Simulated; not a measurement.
In doubt: masses and optical values from hybrid runs of this build are listed as unsure (in some of the runs), which bears on the screening that GW takes from such a start.

System: GeSe (Pnma).

The database entry behind the starting cell differs from later determinations by our own check (about 0.3 % short), so it need not match the best structure at ambient conditions.

```yaml
crystal:
  lattice:
    - [10.79000, 0.00000, 0.00000]
    - [0.00000, 3.82000, 0.00000]
    - [0.00000, 0.00000, 4.38000]
  atoms:
    - { symbol: Ge, position: [0.12100, 0.75000, 0.89400] }
    - { symbol: Ge, position: [0.62100, 0.75000, 0.60600] }
    - { symbol: Ge, position: [0.37900, 0.25000, 0.39400] }
    - { symbol: Ge, position: [0.87900, 0.25000, 0.10600] }
    - { symbol: Se, position: [0.85200, 0.75000, 0.49700] }
    - { symbol: Se, position: [0.35200, 0.75000, 0.00300] }
    - { symbol: Se, position: [0.64800, 0.25000, 0.99700] }
    - { symbol: Se, position: [0.14800, 0.25000, 0.50300] }
```

The cell and positions come from the Crystallography Open Database and are kept as given unless a step says otherwise. PAW set soft_2, made with PBE.

Gaps computed with an electronic-structure code without a self-energy: HSE06 1.13 eV, PBE0 1.71 eV and LDA 0.58 eV.

What gap should G0W0 on HSE06 give (2×4×4 mesh, 1073 empty bands, screening to 190 eV, default PAW files)?

About 1.25 eV: on its mesh the run moves the gap from 1.24 eV by +0.12 eV, and the mesh misses the edges by 0.12 eV. Among the scalar-relativistic levels given, HSE06 is nearest (−0.12 eV). Bands and cutoff are finite, so the gap is not at the basis limit. The miss can reach some tenths of an eV and take either sign; the mesh is an error of its own. The 2×4×4 mesh is coarse for this cell (its supercell is 15 Å along the shortest edge). The RPA ε∞ on it, from the HSE06 start, is 10.47, 11.06 and 14.14; such meshes misread the long-range screening, most where the gap is narrow. The many-body steps are scalar-relativistic: spin-orbit coupling is not in them.

Wall times in the study that this comes from, which may hold more runs than are used here (GeSe, 8 atoms, cutoff 420 eV), all on 1 × NVIDIA H100 80GB HBM3 (shared by up to 6 runs) with 3 threads of AMD EPYC 7R13 (Zen 3), shared host:

| run | level | k-mesh | empty bands | screening cutoff | frequencies | wall time |
| --- | --- | --- | --- | --- | --- | --- |
| SCF and bands | HSE06 | 2×4×4 | – | – | – | 39 s |
| G0W0 | HSE06 | 2×4×4 | 1073 | 190 eV | contour deformation | 7.8 min |
| SCF and bands | PBE0 | 2×4×4 | – | – | – | 47 s |
| SCF and bands | LDA | 2×6×6 | – | – | – | 9.2 s |

[Paths, hosts, dates, memory and timing lines, banners, echoed tables and standing remarks are left out of the program output.]

[Logs are printed without paths, hosts, clocks, repeated set-up lines and the standing remarks that a program may print on its own settings, such as how far it seeks lower states.]

[Runs of the session that timed out or met a known fault of the program may be left out.]

[Cells called generated may have been cut or substituted from an entry of the Crystallography Open Database or the Materials Project.]

[Hosts, paths, dates, database ids (printed as entryN), source tags and the programs' standing remarks are cut or masked in the printed files.]
